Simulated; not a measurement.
Entries from a set of simulations; values are calculated unless marked as measured.

```xyz
1
Lattice="-1.565 1.565 1.565 1.565 -1.565 1.565 1.565 1.565 -1.565" Properties=species:S:1:pos:R:3 pbc="T T T" subject="Mo (Im-3m, 1 atom in the cell): phonons and vibrational spectra" method="DFT PBEsol, scalar-relativistic, plane waves, PAW" program="unnamed code" settings_of_one_run="cutoff 420 eV, 20×20×20 k-mesh, 4×4×4 q-mesh, Methfessel-Paxton occupations, smearing width 0.2 eV" cost="4 runs, 2 min in all on 4 threads of Arm Neoverse V2, shared host (the runs of this entry)" notes="The program’s warnings: eigensolver not converged. With no gap, or one that is small against the smearing, the frequencies hang on the k mesh and the smearing, most of all near Kohn anomalies. A phonon run warned that its eigensolver left some bands unconverged in a pass. These are harmonic frequencies at zero temperature: anharmonic shifts, linewidths and thermal expansion are left out." space_group_after_relaxation_within_0p01_a="Im-3m" volume_per_atom="15.3 Å³" electronic_character="no gap on this mesh" lowest_mode_on_the_q_mesh_acoustic_modes_at_gamma_apart="118 cm⁻¹" highest_frequency_on_the_path_or_at_a_solved_wavevector="269 cm⁻¹" zero_point_energy_per_atom="36.1 meV" heat_capacity_at_300_k="23.1 J/(mol atoms K)" vibrational_entropy_at_300_k="28.4 J/(mol atoms K)" debye_temperature_second_moment="369 K" imaginary_modes_on_the_4x4x4_q_mesh="none"
Mo    0.000    0.000    0.000
```

[Logs are printed without paths, hosts, clocks, repeated set-up lines and the standing remarks that a program may print on its own settings, such as how far it seeks lower states.]

[Hosts, paths, dates, database ids (printed as entryN), source tags and the programs' standing remarks are cut or masked in the printed files.]
